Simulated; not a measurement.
# Preparing SrAl2S4 (Cccm) as a host crystal, part 3 of 3

Aim: the runs on the perfect crystal SrAl2S4 (Cccm) that a defect calculation needs first.

Plane-wave PAW DFT, PBEsol; single point of the host's primitive cell on a dense mesh (the session's first sound run).

So far: The starting structure; Primitive cell on a dense mesh; Self-consistent run; Defect free supercell relaxed from its symmetric sites.

### 5. Defect free supercell relaxed from displaced atoms

This step: plane-wave PAW DFT, PBEsol; relaxation of the defect-free supercell from random displacements, a test of the host's stability.

Input file pristine.rattled/input.yaml:

```yaml
crystal:
  lattice:
    - [11.834171263, 10.3668170904, 0.0]
    - [-5.9170856315, 10.3668170904, 0.0]
    - [0.0, 0.0, 10.4147745214]
  atoms:
    - { symbol: Sr, position: [0.1666666667, 0.3333333333, 0.25] }
    - { symbol: Sr, position: [0.1666666667, 0.8333333333, 0.25] }
    - { symbol: Sr, position: [0.5, 0.0, 0.25] }
    - { symbol: Sr, position: [0.5, 0.5, 0.25] }
    - { symbol: Sr, position: [0.8333333333, 0.1666666667, 0.25] }
    - { symbol: Sr, position: [0.8333333333, 0.6666666667, 0.25] }
    - { symbol: Sr, position: [0.1666666667, 0.3333333333, 0.75] }
    - { symbol: Sr, position: [0.1666666667, 0.8333333333, 0.75] }
    - { symbol: Sr, position: [0.5, 0.0, 0.75] }
    - { symbol: Sr, position: [0.5, 0.5, 0.75] }
    - { symbol: Sr, position: [0.8333333333, 0.1666666667, 0.75] }
    - { symbol: Sr, position: [0.8333333333, 0.6666666667, 0.75] }
    - { symbol: Al, position: [0.0798757877, 0.1585472861, 0.0] }
    - { symbol: Al, position: [0.0798757877, 0.6585472861, 0.0] }
    - { symbol: Al, position: [0.413209121, 0.3252139528, 0.0] }
    - { symbol: Al, position: [0.413209121, 0.8252139528, 0.0] }
    - { symbol: Al, position: [0.7465424543, 0.4918806195, 0.0] }
    - { symbol: Al, position: [0.7465424543, 0.9918806195, 0.0] }
    - { symbol: Al, position: [0.2534575457, 0.0081193805, 0.0] }
    - { symbol: Al, position: [0.2534575457, 0.5081193805, 0.0] }
    - { symbol: Al, position: [0.586790879, 0.1747860472, 0.0] }
    - { symbol: Al, position: [0.586790879, 0.6747860472, 0.0] }
    - { symbol: Al, position: [0.9201242123, 0.3414527139, 0.0] }
    - { symbol: Al, position: [0.9201242123, 0.8414527139, 0.0] }
    - { symbol: Al, position: [0.0790729281, 0.1593501456, 0.5] }
    - { symbol: Al, position: [0.0790729281, 0.6593501456, 0.5] }
    - { symbol: Al, position: [0.4124062615, 0.3260168122, 0.5] }
    - { symbol: Al, position: [0.4124062615, 0.8260168122, 0.5] }
    - { symbol: Al, position: [0.7457395948, 0.4926834789, 0.5] }
    - { symbol: Al, position: [0.7457395948, 0.9926834789, 0.5] }
    - { symbol: Al, position: [0.2542604052, 0.0073165211, 0.5] }
    - { symbol: Al, position: [0.2542604052, 0.5073165211, 0.5] }
    - { symbol: Al, position: [0.5875937385, 0.1739831878, 0.5] }
    - { symbol: Al, position: [0.5875937385, 0.6739831878, 0.5] }
    - { symbol: Al, position: [0.9209270719, 0.3406498544, 0.5] }
    - { symbol: Al, position: [0.9209270719, 0.8406498544, 0.5] }
    - { symbol: S, position: [0.0607114441, 0.3539918753, 0.0] }
    - { symbol: S, position: [0.0607114441, 0.8539918753, 0.0] }
    - { symbol: S, position: [0.3940447775, 0.0206585419, 0.0] }
    - { symbol: S, position: [0.3940447775, 0.5206585419, 0.0] }
    - { symbol: S, position: [0.7273781108, 0.1873252086, 0.0] }
    - { symbol: S, position: [0.7273781108, 0.6873252086, 0.0] }
    - { symbol: S, position: [0.2726218892, 0.3126747914, 0.0] }
    - { symbol: S, position: [0.2726218892, 0.8126747914, 0.0] }
    - { symbol: S, position: [0.6059552225, 0.4793414581, 0.0] }
    - { symbol: S, position: [0.6059552225, 0.9793414581, 0.0] }
    - { symbol: S, position: [0.9392885559, 0.1460081247, 0.0] }
    - { symbol: S, position: [0.9392885559, 0.6460081247, 0.0] }
    - { symbol: S, position: [0.2157574355, 0.1989458839, 0.5] }
    - { symbol: S, position: [0.2157574355, 0.6989458839, 0.5] }
    - { symbol: S, position: [0.5490907688, 0.3656125506, 0.5] }
    - { symbol: S, position: [0.5490907688, 0.8656125506, 0.5] }
    - { symbol: S, position: [0.8824241022, 0.0322792172, 0.5] }
    - { symbol: S, position: [0.8824241022, 0.5322792172, 0.5] }
    - { symbol: S, position: [0.1175758978, 0.4677207828, 0.5] }
    - { symbol: S, position: [0.1175758978, 0.9677207828, 0.5] }
    - { symbol: S, position: [0.4509092312, 0.1343874494, 0.5] }
    - { symbol: S, position: [0.4509092312, 0.6343874494, 0.5] }
    - { symbol: S, position: [0.7842425645, 0.3010541161, 0.5] }
    - { symbol: S, position: [0.7842425645, 0.8010541161, 0.5] }
    - { symbol: S, position: [0.0, 0.25, 0.3348619159] }
    - { symbol: S, position: [0.0, 0.75, 0.3348619159] }
    - { symbol: S, position: [0.3333333333, 0.4166666667, 0.3348619159] }
    - { symbol: S, position: [0.3333333333, 0.9166666667, 0.3348619159] }
    - { symbol: S, position: [0.6666666667, 0.0833333333, 0.3348619159] }
    - { symbol: S, position: [0.6666666667, 0.5833333333, 0.3348619159] }
    - { symbol: S, position: [0.1666666667, 0.0833333333, 0.1651380841] }
    - { symbol: S, position: [0.1666666667, 0.5833333333, 0.1651380841] }
    - { symbol: S, position: [0.5, 0.25, 0.1651380841] }
    - { symbol: S, position: [0.5, 0.75, 0.1651380841] }
    - { symbol: S, position: [0.8333333333, 0.4166666667, 0.1651380841] }
    - { symbol: S, position: [0.8333333333, 0.9166666667, 0.1651380841] }
    - { symbol: S, position: [0.0, 0.25, 0.6651380841] }
    - { symbol: S, position: [0.0, 0.75, 0.6651380841] }
    - { symbol: S, position: [0.3333333333, 0.4166666667, 0.6651380841] }
    - { symbol: S, position: [0.3333333333, 0.9166666667, 0.6651380841] }
    - { symbol: S, position: [0.6666666667, 0.0833333333, 0.6651380841] }
    - { symbol: S, position: [0.6666666667, 0.5833333333, 0.6651380841] }
    - { symbol: S, position: [0.1666666667, 0.0833333333, 0.8348619159] }
    - { symbol: S, position: [0.1666666667, 0.5833333333, 0.8348619159] }
    - { symbol: S, position: [0.5, 0.25, 0.8348619159] }
    - { symbol: S, position: [0.5, 0.75, 0.8348619159] }
    - { symbol: S, position: [0.8333333333, 0.4166666667, 0.8348619159] }
    - { symbol: S, position: [0.8333333333, 0.9166666667, 0.8348619159] }
basis:
  ecutwfc: 420
  xc_grid: 2
hamiltonian:
  xc: pbesol
kpoints:
  mp_grid: { grid: [1, 1, 1] }
scf:
  occupations: { method: fermi_dirac, width: 0.01 }
  max_iter: 80
output:
  forces: true
relax:
  f_tol: 0.01
  max_steps: 120
  random_displacement: { amplitude: 0.08, seed: 57 }
checkpoint:
  write: "../pristine.rattled.run"
  compress: false
  write_wavefunctions: false
  write_every: 100000
```

Started as:

```
$ dft run input.yaml --threads 4 --pin off --max-ram 7536MiB --backend cpu --events-out ev --progress --plain --runs-dir out
```

Numbers of over 12 decimals in the logs are rounded to 6 here.

Output:

```text
[...]
Crystal: 84 atoms, lattice volume = 1916.569 Å³
Basis set: ecut = 420 eV, 37457 PW (Γ), exchange–correlation on 216×160×144 points (8 copies of the dense FFT grid, shifted against one another)
Bands: 324, of which v1, the nominal top of the filled ones, is band 240 counted from 1 (239 counted from 0)
Symmetry: 1 space group operations
k-points: 1
[...]
SCF iter   1: F=—  HF=-97091.056003 eV  |F-HF|=—  |Δ(HF+E_count)|=         —  Δρ=3.36e-3  dr2=3.39e-1  ethr=1.77e-3  ⟨swp⟩=9.0  Hψ=1883  notcnv=0  defer=49
[...]
SCF iter   6: F=-97090.968135 eV  HF=-97090.968134 eV  |F-HF|=5.72e-7  |Δ(HF+E_count)|=   5.55e-6  Δρ=5.56e-6  dr2=1.32e-6  ethr=5.21e-10  ⟨swp⟩=4.0  Hψ=1036  notcnv=0
SCF 1 converged in 6 iterations: F = -97090.968135 eV  dr2 = 1.32e-6
[...]
relax step   1: F+E_penalty+E_count = -97090.96813488 eV  Δ(F+E_penalty+E_count) = +0.000e0 eV  max|allowed force component| = 2.386e0 eV/Å  Δτ_max = 0.0000 Å  (6 SCF iters, dr2 threshold 2.50e-6 eV, accepted)
[...]
relax step   2: F+E_penalty+E_count = -97092.97253628 eV  Δ(F+E_penalty+E_count) = -2.004e0 eV  max|allowed force component| = 7.980e-1 eV/Å  Δτ_max = 0.1751 Å  (6 SCF iters, dr2 threshold 1.00e-4 eV, accepted)
relax step   3: F+E_penalty+E_count = -97093.54003197 eV  Δ(F+E_penalty+E_count) = -5.675e-1 eV  max|allowed force component| = 4.293e-2 eV/Å  Δτ_max = 0.1107 Å  (5 SCF iters, dr2 threshold 3.98e-5 eV, accepted)
relax step   4: F+E_penalty+E_count = -97093.51728669 eV  Δ(F+E_penalty+E_count) = +2.275e-2 eV  max|allowed force component| = 1.613e-1 eV/Å  Δτ_max = 0.0374 Å  (7 SCF iters, dr2 threshold 1.15e-7 eV, rejected (line search))
relax step   5: F+E_penalty+E_count = -97093.54458812 eV  Δ(F+E_penalty+E_count) = -4.556e-3 eV  max|allowed force component| = 1.497e-2 eV/Å  Δτ_max = 0.0181 Å  (6 SCF iters, accepted)
SCF iter   1: F=—  HF=-97093.543083 eV  |F-HF|=—  |Δ(HF+E_count)|=         —  Δρ=2.58e-4  dr2=1.09e-3  ethr=2.12e-6  ⟨swp⟩=4.0  Hψ=590  notcnv=0  defer=77
[...]
SCF iter   5: F=-97093.545462 eV  HF=-97093.545462 eV  |F-HF|=2.15e-8  |Δ(HF+E_count)|=   1.86e-7  Δρ=1.54e-6  dr2=7.40e-8  ethr=2.08e-11  ⟨swp⟩=5.0  Hψ=1146  notcnv=0
SCF 6 converged in 5 iterations: F = -97093.545462 eV  dr2 = 7.40e-8
relax step   6: F+E_penalty+E_count = -97093.54546194 eV  Δ(F+E_penalty+E_count) = -8.738e-4 eV  max|allowed force component| = 6.546e-3 eV/Å  Δτ_max = 0.0071 Å  (5 SCF iters, accepted)
SCF converged after 5 iterations
Free energy (F): -97093.545462 eV
[...]
Internal energy: -97093.545462 eV  (E = F + TS)
E sigma→0 (E₀):  -97093.545462 eV
Fermi energy:    6.341155 eV
[...]
--- Forces (eV/Å), atoms counted from 1 ---
  atom   1  Sr     0.00058034     0.00037945     0.00066243
  atom   2  Sr     0.00100052     0.00002635    -0.00009294
  atom   3  Sr    -0.00089475    -0.00038570    -0.00036820
  atom   4  Sr    -0.00130898    -0.00002551     0.00057845
  atom   5  Sr     0.00002369    -0.00158621    -0.00051855
  atom   6  Sr    -0.00009418     0.00002187     0.00058919
  atom   7  Sr    -0.00109306    -0.00001651     0.00025798
  atom   8  Sr    -0.00062543    -0.00101276     0.00014441
  atom   9  Sr     0.00029415     0.00140068     0.00118785
  atom  10  Sr     0.00034991     0.00135472    -0.00045946
  atom  11  Sr     0.00041573    -0.00012124     0.00009232
  atom  12  Sr     0.00097784     0.00013228    -0.00166768
  atom  13  Al    -0.00191227    -0.00318901     0.00199851
  atom  14  Al     0.00010631    -0.00361905     0.00049806
  atom  15  Al     0.00076589    -0.00286581     0.00060192
  atom  16  Al    -0.00153235    -0.00534277     0.00229988
  atom  17  Al    -0.00080815    -0.00299180     0.00073544
  atom  18  Al    -0.00086817    -0.00422718     0.00090755
  atom  19  Al     0.00147452     0.00423644    -0.00052563
  atom  20  Al     0.00036667     0.00493146    -0.00116757
  atom  21  Al     0.00009113     0.00331430    -0.00107828
  atom  22  Al     0.00178570     0.00260954    -0.00082231
  atom  23  Al     0.00169430     0.00252991    -0.00103722
  atom  24  Al    -0.00036106     0.00322465    -0.00036977
  atom  25  Al     0.00048417     0.00355978    -0.00059409
  atom  26  Al    -0.00227467     0.00182511     0.00002077
  atom  27  Al    -0.00203503     0.00264387    -0.00131383
  atom  28  Al     0.00010359     0.00352940    -0.00237192
  atom  29  Al     0.00167846     0.00109728     0.00033227
  atom  30  Al    -0.00095622    -0.00014602    -0.00146392
  atom  31  Al     0.00132734    -0.00175147     0.00028174
  atom  32  Al     0.00080997    -0.00332513     0.00159339
  atom  33  Al     0.00021418    -0.00204892     0.00163696
  atom  34  Al    -0.00137709    -0.00178195     0.00081615
  atom  35  Al    -0.00165196    -0.00012619    -0.00031707
  atom  36  Al     0.00121782    -0.00241689     0.00023227
  atom  37  S     -0.00438692    -0.00248448    -0.00084605
  atom  38  S     -0.00401368     0.00000523    -0.00097856
  atom  39  S     -0.00651654    -0.00247713     0.00072524
  atom  40  S     -0.00648655    -0.00143311    -0.00065802
[...]
atom  73  S     -0.00164734     0.00003440     0.00182599
  atom  74  S     -0.00078313     0.00067794    -0.00058866
  atom  75  S     -0.00265801     0.00007306     0.00048931
  atom  76  S     -0.00118582    -0.00028455     0.00064952
  atom  77  S     -0.00019783     0.00046021     0.00024595
  atom  78  S     -0.00071990     0.00106894     0.00036189
  atom  79  S      0.00414043     0.00107132     0.00010064
  atom  80  S      0.00193889    -0.00059028     0.00292298
  atom  81  S      0.00153450    -0.00121654     0.00122690
  atom  82  S     -0.00072386    -0.00119312     0.00100777
  atom  83  S      0.00030762     0.00147589    -0.00082929
  atom  84  S      0.00177853     0.00053173    -0.00054135
  max |Σ_I F_I| component: 7.75e-5 eV/Å
--- Relaxed structure (6 steps of the walk, 5 accepted, 0 SCFs on fresh bases) ---
  F+E_penalty+E_count = -97093.54546194 eV   max|allowed force component| = 6.546e-3 eV/Å
  atoms:
    - { symbol: Sr, position: [0.166486, 0.333554, 0.250701] }
    - { symbol: Sr, position: [0.166466, 0.833581, 0.250669] }
    - { symbol: Sr, position: [0.499849, 0.000117, 0.250665] }
    - { symbol: Sr, position: [0.499884, 0.500082, 0.250654] }
    - { symbol: Sr, position: [0.833164, 0.166889, 0.250701] }
    - { symbol: Sr, position: [0.833184, 0.666874, 0.250667] }
    - { symbol: Sr, position: [0.166532, 0.333505, 0.750802] }
    - { symbol: Sr, position: [0.166503, 0.833535, 0.750822] }
    - { symbol: Sr, position: [0.499808, 0.000152, 0.750735] }
    - { symbol: Sr, position: [0.499809, 0.500143, 0.750827] }
    - { symbol: Sr, position: [0.833160, 0.166861, 0.750854] }
    - { symbol: Sr, position: [0.833130, 0.666849, 0.750840] }
    - { symbol: Al, position: [0.079692, 0.159038, 0.000804] }
    - { symbol: Al, position: [0.079710, 0.659006, 0.000715] }
    - { symbol: Al, position: [0.413016, 0.325612, 0.000740] }
    - { symbol: Al, position: [0.413024, 0.825673, 0.000655] }
    - { symbol: Al, position: [0.746343, 0.492349, 0.000749] }
    - { symbol: Al, position: [0.746353, 0.992318, 0.000742] }
    - { symbol: Al, position: [0.253311, 0.008088, 0.000693] }
    - { symbol: Al, position: [0.253314, 0.508025, 0.000753] }
    - { symbol: Al, position: [0.586634, 0.174650, 0.000690] }
    - { symbol: Al, position: [0.586628, 0.674726, 0.000756] }
    - { symbol: Al, position: [0.919983, 0.341429, 0.000778] }
    - { symbol: Al, position: [0.919971, 0.841345, 0.000749] }
    - { symbol: Al, position: [0.078825, 0.159343, 0.500770] }
    - { symbol: Al, position: [0.078880, 0.659353, 0.500744] }
    - { symbol: Al, position: [0.412179, 0.325968, 0.500739] }
    - { symbol: Al, position: [0.412108, 0.825916, 0.500745] }
    - { symbol: Al, position: [0.745484, 0.492663, 0.500708] }
    - { symbol: Al, position: [0.745533, 0.992679, 0.500802] }
    - { symbol: Al, position: [0.254128, 0.007671, 0.500750] }
    - { symbol: Al, position: [0.254213, 0.507726, 0.500729] }
    - { symbol: Al, position: [0.587478, 0.174318, 0.500739] }
    - { symbol: Al, position: [0.587478, 0.674335, 0.500726] }
    - { symbol: Al, position: [0.920818, 0.341025, 0.500768] }
    - { symbol: Al, position: [0.920848, 0.841044, 0.500834] }
    - { symbol: S, position: [0.060568, 0.354702, 0.000777] }
    - { symbol: S, position: [0.060542, 0.854662, 0.000775] }
    - { symbol: S, position: [0.393918, 0.021320, 0.000656] }
    - { symbol: S, position: [0.393915, 0.521259, 0.000783] }
    - { symbol: S, position: [0.727204, 0.187972, 0.000735] }
    - { symbol: S, position: [0.727210, 0.688013, 0.000735] }
    - { symbol: S, position: [0.272427, 0.312372, 0.000749] }
    - { symbol: S, position: [0.272417, 0.812442, 0.000731] }
    - { symbol: S, position: [0.605766, 0.479061, 0.000748] }
    - { symbol: S, position: [0.605777, 0.979003, 0.000719] }
    - { symbol: S, position: [0.939104, 0.145764, 0.000821] }
    - { symbol: S, position: [0.939137, 0.645681, 0.000695] }
    - { symbol: S, position: [0.215354, 0.199696, 0.500760] }
    - { symbol: S, position: [0.215390, 0.699754, 0.500727] }
    - { symbol: S, position: [0.548682, 0.366348, 0.500767] }
    - { symbol: S, position: [0.548605, 0.866375, 0.500736] }
    - { symbol: S, position: [0.882034, 0.033077, 0.500786] }
    - { symbol: S, position: [0.881980, 0.533077, 0.500718] }
    - { symbol: S, position: [0.117707, 0.467325, 0.500768] }
    - { symbol: S, position: [0.117605, 0.967321, 0.500761] }
    - { symbol: S, position: [0.450953, 0.133953, 0.500694] }
    - { symbol: S, position: [0.450983, 0.633884, 0.500701] }
    - { symbol: S, position: [0.784315, 0.300611, 0.500773] }
    - { symbol: S, position: [0.784350, 0.800633, 0.500794] }
    - { symbol: S, position: [-0.000171, 0.250188, 0.335802] }
    - { symbol: S, position: [-0.000169, 0.750264, 0.335828] }
    - { symbol: S, position: [0.333179, 0.416835, 0.335772] }
    - { symbol: S, position: [0.333123, 0.916838, 0.335782] }
    - { symbol: S, position: [0.666501, 0.083485, 0.335816] }
    - { symbol: S, position: [0.666490, 0.583532, 0.335747] }
    - { symbol: S, position: [0.166577, 0.083580, 0.165586] }
    - { symbol: S, position: [0.166507, 0.583532, 0.165566] }
    - { symbol: S, position: [0.499854, 0.250087, 0.165536] }
    - { symbol: S, position: [0.499786, 0.750163, 0.165548] }
    - { symbol: S, position: [0.833174, 0.416921, 0.165579] }
    - { symbol: S, position: [0.833153, 0.916827, 0.165574] }
    - { symbol: S, position: [-0.000160, 0.250201, 0.665724] }
    - { symbol: S, position: [-0.000137, 0.750124, 0.665754] }
    - { symbol: S, position: [0.333196, 0.416816, 0.665704] }
    - { symbol: S, position: [0.333143, 0.916805, 0.665714] }
    - { symbol: S, position: [0.666480, 0.083495, 0.665733] }
    - { symbol: S, position: [0.666477, 0.583461, 0.665687] }
    - { symbol: S, position: [0.166415, 0.083553, 0.835923] }
    - { symbol: S, position: [0.166529, 0.583545, 0.835889] }
    - { symbol: S, position: [0.499816, 0.250183, 0.835882] }
    - { symbol: S, position: [0.499860, 0.750173, 0.835869] }
    - { symbol: S, position: [0.833143, 0.416829, 0.835943] }
    - { symbol: S, position: [0.833157, 0.916848, 0.835926] }
```

It took 28 s on 4 threads of Intel Xeon 6975P-C (Granite Rapids), shared host; peak memory 2.1 GiB; 1.7 min of CPU time.

Relaxation path:

```csv
step,energy less that of the first step (eV),largest force component (eV/Å)
1,0.0000,2.3856
2,-2.0044,0.7980
3,-2.5719,0.0429
4,-2.5492,0.1613
5,-2.5765,0.0150
6,-2.5773,0.0065
```

Relaxation step 4 was tried and not accepted.

The relaxation ends 31 meV an atom lower than the displaced start, with a largest force component of 0.0065 eV/Å.

### 6. Summary of results

```yaml
supercell_relaxed_in_its_symmetry_less_the_displaced_and_relaxed_one: 0.000 eV
energy_an_atom_at_the_zone_centre_alone_less_that_on_the_dense_mesh: 0.013 eV
```

What this shows: Step 4: First to last step the energy falls by 0.006 eV; the largest move, 0.007 Å, is that of S55 and 11 other atoms alike. Step 5: The energy fell by 2.577 eV from the randomly displaced start; against the sites as typed, S58 ends farthest off, by 0.01 Å, once the mean shift is taken out. The displaced cell ends within 0.01 eV of the symmetric one relaxed in its symmetry, so no lower structure shows in this supercell. All at zero temperature.

[Logs are printed without paths, hosts, clocks, repeated set-up lines and the standing remarks that a program may print on its own settings, such as how far it seeks lower states.]

[Hosts, paths, dates, database ids (printed as entryN), source tags and the programs' standing remarks are cut or masked in the printed files.]

[Runs of the host that timed out are not shown.]

[For some hosts the program warned that the k-mesh of the response run may be too coarse for force constants and the static dielectric constant; such warnings are not always shown.]
